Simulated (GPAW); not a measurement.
# RbCo2Se2 (I4/mmm): the Se K absorption edge, part 3 of 3

What does one-electron theory with a core hole give for the Se K edge of RbCo2Se2 (I4/mmm)?

GPAW 26.7.0; X-ray absorption from dipole matrix elements to empty bands, plane-wave PAW LDA.

So far. Step 4 (Spectrum with XCH, Se atom 2): Main maxima below 30 eV (height): 0.4 eV (0.75), 6.2 eV (1.80), 18.4 eV (1.10) and 27.4 eV (0.89). A K edge sees empty p states; the first features are Se p mixed into the empty d states of the Co neighbours, and the broad ones above probably into the cations' higher empty bands.

### 6. Spectrum with XCH, Se atom 2

A smaller cell brings the holes closer; here they are 3.9 Å apart.

Changed against the first core-hole run: supercell atoms from 10 to 5; the field's mesh follows (3×3×3 to 4×4×4).

Contents of xas.py:

```python
import numpy as np
from ase import Atoms
from ase.parallel import parprint, paropen
from gpaw import GPAW, PW, FermiDirac, Mixer, MixerDif, setup_paths
from gpaw.test import gen
setup_paths.insert(0, '.')
gen('Se', name='fch1s', xcname='LDA', corehole=(1, 0, 1), write_xml=True)
from gpaw.mpi import world
world.barrier()

atoms = Atoms('RbSe2Co2',
    cell=[[0, -3.91743, 0],
     [-3.91743, 0, 0],
     [1.958715, -1.958715, -6.976112]],
    scaled_positions=[[0, 0, 0],
     [0.655915, 0.344085, 0.68817],
     [0.344085, 0.655915, 0.31183],
     [0.25, 0.25, 0.5],
     [0.75, 0.75, 0.5]],
    magmoms=[0.0, 0.0, 0.0, 3.0, -3.0],
    pbc=True)
atoms.calc = calc = GPAW(legacy_gpaw=True, mode=PW(430, force_complex_dtype=True), xc='LDA', setups={1: 'fch1s'},
    kpts={'size': (4, 4, 4), 'gamma': True}, occupations=FermiDirac(0.1),
    charge=-1, mixer=MixerDif(0.05, 8, 50), maxiter=150,
    convergence={'density': 0.0001, 'eigenstates': 1e-6}, txt='scf.txt')
energy = atoms.get_potential_energy() + calc.get_reference_energy()
ef = calc.get_fermi_level()
out = dict(energy=energy, fermi=ef, forces=atoms.get_forces().tolist(), magmoms=atoms.get_magnetic_moments().tolist())
parprint(f'all-electron energy {energy:.4f} eV, Fermi level {ef:.4f} eV')
ev = np.array([[calc.get_eigenvalues(k, s) for k in range(len(calc.get_ibz_k_points()))] for s in range(calc.get_number_of_spins())])
out['homo'], out['lumo'], out['counts'] = ev[ev < ef].max(), ev[ev > ef].min(), sorted(set((ev < ef).sum((0, 2)).tolist()))
out['filled'] = (ev[:, 0] < ef).sum(1).tolist()

from ase.units import Ha
from gpaw.xas import dipole_matrix_elements
nb = int(calc.get_number_of_electrons() / 2) + 77
top, nb = nb, nb + 8 + nb // 12
nscf = calc.fixed_density(kpts={'size': (5, 5, 5), 'gamma': True}, nbands=nb,
    convergence={'bands': top, 'eigenstates': 5e-3}, maxiter=60, txt='nscf.txt')
cell = atoms.cell.array
ops = [cell.T @ U.T @ np.linalg.inv(cell.T) for U in nscf.wfs.kd.symmetry.op_scc]
E = np.arange(-6, 34, 0.1)
fwhm = np.interp(E, [4, 25], [2.33, 3.5])
Y, X, zero, highest = 0, 0, 1e9, 1e9
for spin in range(nscf.get_number_of_spins()):
    wfs = nscf.wfs
    mine = wfs.bd.get_slice()  # this rank's bands
    A = dipole_matrix_elements(wfs.setups[1])
    eps = np.zeros((wfs.kd.nibzkpts, nb))
    d = np.zeros((3, A.shape[1], wfs.kd.nibzkpts, nb), complex)
    for kpt in wfs.kpt_u:
        if kpt.s == spin and 1 in kpt.P_ani:
            eps[kpt.k, mine] = kpt.eps_n * Ha
            d[:, :, kpt.k, mine] = (kpt.weight * wfs.nspins / 2) ** 0.5 * np.inner(A, kpt.P_ani[1])
    world.sum(eps)
    world.sum(d)
    T = np.einsum('amkn,bmkn->abkn', d, d.conj()).real
    T = sum(np.einsum('ai,ijkn,bj->abkn', R, T, R) for R in ops) / len(ops)
    empty = eps > ef
    zero, highest = min(zero, eps[empty].min()), min(highest, eps[:, top - 1].min())
    lines = [(eps, T, empty)] if spin == 0 else lines + [(eps, T, empty)]
for eps, T, empty in lines:
    f = np.einsum('aakn->akn', T).reshape(3, -1)
    x = eps.ravel() - zero
    w = np.interp(x, E, fwhm) / 2.35482
    g = np.exp(-0.5 * ((E[:, None] - x) / w) ** 2) / (w * (2 * np.pi) ** 0.5)
    Y = Y + (f * empty.ravel()) @ g.T
    X = X + (f * ~empty.ravel()) @ g.T
out.update(E=E.round(2).tolist(), xas=Y.tolist(), xes=X.tolist(), zero=zero, valid=highest - zero, nk=len(eps), nb=nb)
for i in range(0, len(E), 10):
    parprint(f'{E[i]:7.2f}', *(f'{v:10.3e}' for v in Y[:, i]))
import json
with paropen('out.json', 'w') as f:
    json.dump(out, f)
```

On the command line:

```bash
$ OMP_NUM_THREADS=1 mpirun -n 4 gpaw python xas.py
```

Numbers of over 12 decimals in the logs are rounded to 6 here.

The log of the run:

```text
Input parameters:
  charge: -1
  convergence: {density: 0.0001,
                eigenstates: 1e-06}
  kpts: {gamma: True,
         size: (4, 4, 4)}
  maxiter: 150
  mixer: {backend: pulay,
          beta: 0.05,
          method: difference,
          nmaxold: 8,
          weight: 50}
  mode: {ecut: 430.0,
         force_complex_dtype: True,
         name: pw}
  occupations: {fixmagmom: False,
[...]
warnings.warn(
<dir> UserWarning: Using symmetrized grid: (36,36,36).

  warnings.warn('Using symmetrized grid: ({},{},{}).\n'.format(*N_c))
all-electron energy -276110.9840 eV, Fermi level 6.9761 eV
  -6.00  4.869e-16  4.931e-16  4.105e-16
  -5.00  1.465e-13  1.481e-13  1.273e-13
  -4.00  1.615e-11  1.629e-11  1.428e-11
  -3.00  6.565e-10  6.612e-10  5.809e-10
[...]
32.00  1.480e-07  1.480e-07  1.766e-07
  33.00  1.623e-07  1.623e-07  1.890e-07
[key lines of the parts left out:]
Converged after 48 iterations.
Dipole moment: (0.073194, -0.072778, -0.157931) |e|*Ang
Free energy:    -74.675028
Fermi level: 6.97613
```

Elapsed: 2.2 min, on 4 MPI ranks of Intel Xeon Platinum 8488C (Sapphire Rapids), shared host; peak memory 0.56 GiB; 8.9 min of CPU time.

These settings depart from the first run's and aren't meant as converged.

Against the first run the r.m.s. difference is 6 %. The highest intensity below 24 eV stays at 6.2 eV.

```csv
E (eV),first run,this run
-2.0,0.05,0.05
-0.5,0.52,0.47
1.0,0.69,0.63
2.5,0.60,0.67
4.0,1.11,1.22
5.5,1.70,1.75
7.0,1.73,1.70
8.5,1.23,1.12
10.0,0.84,0.77
11.5,0.67,0.60
13.0,0.62,0.64
14.5,0.77,0.87
16.0,0.93,0.94
17.5,1.07,1.01
19.0,1.08,1.10
20.5,0.95,1.00
22.0,0.83,0.81
23.5,0.81,0.76
25.0,0.83,0.79
26.5,0.88,0.88
28.0,0.89,0.92
29.5,0.85,0.86
31.0,0.84,0.81
```

### 7. Runs not followed above

These runs aren't followed: redraws of a spectrum that repeat one shown, runs with a planted fault or a state judged unsound, or a program's part that gave no sound spectrum.

| program | step | status | elapsed |
| --- | --- | --- | --- |
| GPAW | spectrum with XCH | converged | 4 min |

### 8. Summary of results

```
absorber and edge             : Se K, atom 2 of the ground-state input (counted from 1)
surroundings                  : 4 Co at 2.36 Å (4-fold, site symmetry 4mm)
highest intensity below 24 eV : 6.2 eV above the zero, height 1.80
```

The Se K edge of atom 2, with 4 Co at 2.36 Å (4-fold, site symmetry 4mm), has its highest intensity of the first 24 eV at 6.2 eV above the zero, 1.8 times the mean level of the first 20 eV (Gaussian full width 2.33 eV up to 4 eV, rising linearly to 3.5 eV at 25 eV). A cell with holes 3.9 Å apart changes the curve by 6 % r.m.s. (5 % after the best shift). At the Se K edge of atom 2 polarisation matters most near 0.6 eV, where the curves differ by 0.3 on this scale. 1 further run of this session is left out of this account as redundant. The hole lies in one spin channel, while the script sums the empty states of both and takes the lower zero; where the two channels are split, this blurs and shifts the curve. The script folds with a Gaussian, whereas the core hole's own line is a Lorentzian, so the onset is too steep and the first peak too high. The unit cell's mesh shows no gap over 0.35 eV. That is right for a metallic compound; for a small-gap or correlated insulator it would be the fault of the functional or of the assumed magnetic order, and the hole would be screened too well. The starting moments shrank to 0.00 μB or less, so this is hardly a magnetic state. The holes are only 5.5 Å apart, so the shape is probably not converged with cell size; no larger cell was run here. The mesh is coarse (0.38 Å⁻¹ between points), so small maxima may be mesh ripples. Lifetime broadening is put in by hand, and intensities beyond about 20 eV depend on it and on the partial waves. The structure is a computed Materials Project entry and may be a hypothetical form.

[Banner, clock and machine lines of the logs are left out without a mark of their own.]

[Logs are printed without paths, hosts, clocks, repeated set-up lines and the standing remarks that a program may print on its own settings, such as how far it seeks lower states.]

[Hosts, paths, dates, database ids (printed as entryN), source tags and the programs' standing remarks are cut or masked in the printed files.]

[Lists of maxima count a maximum above −3 eV only where it reaches 4 % of the highest in the window and stands out from its surroundings by 2 % of it (1.5 % where it reaches 55 %); shoulders and weaker maxima are passed over, and of the rest the first, up to two pre-edge ones and the few strongest are named.]
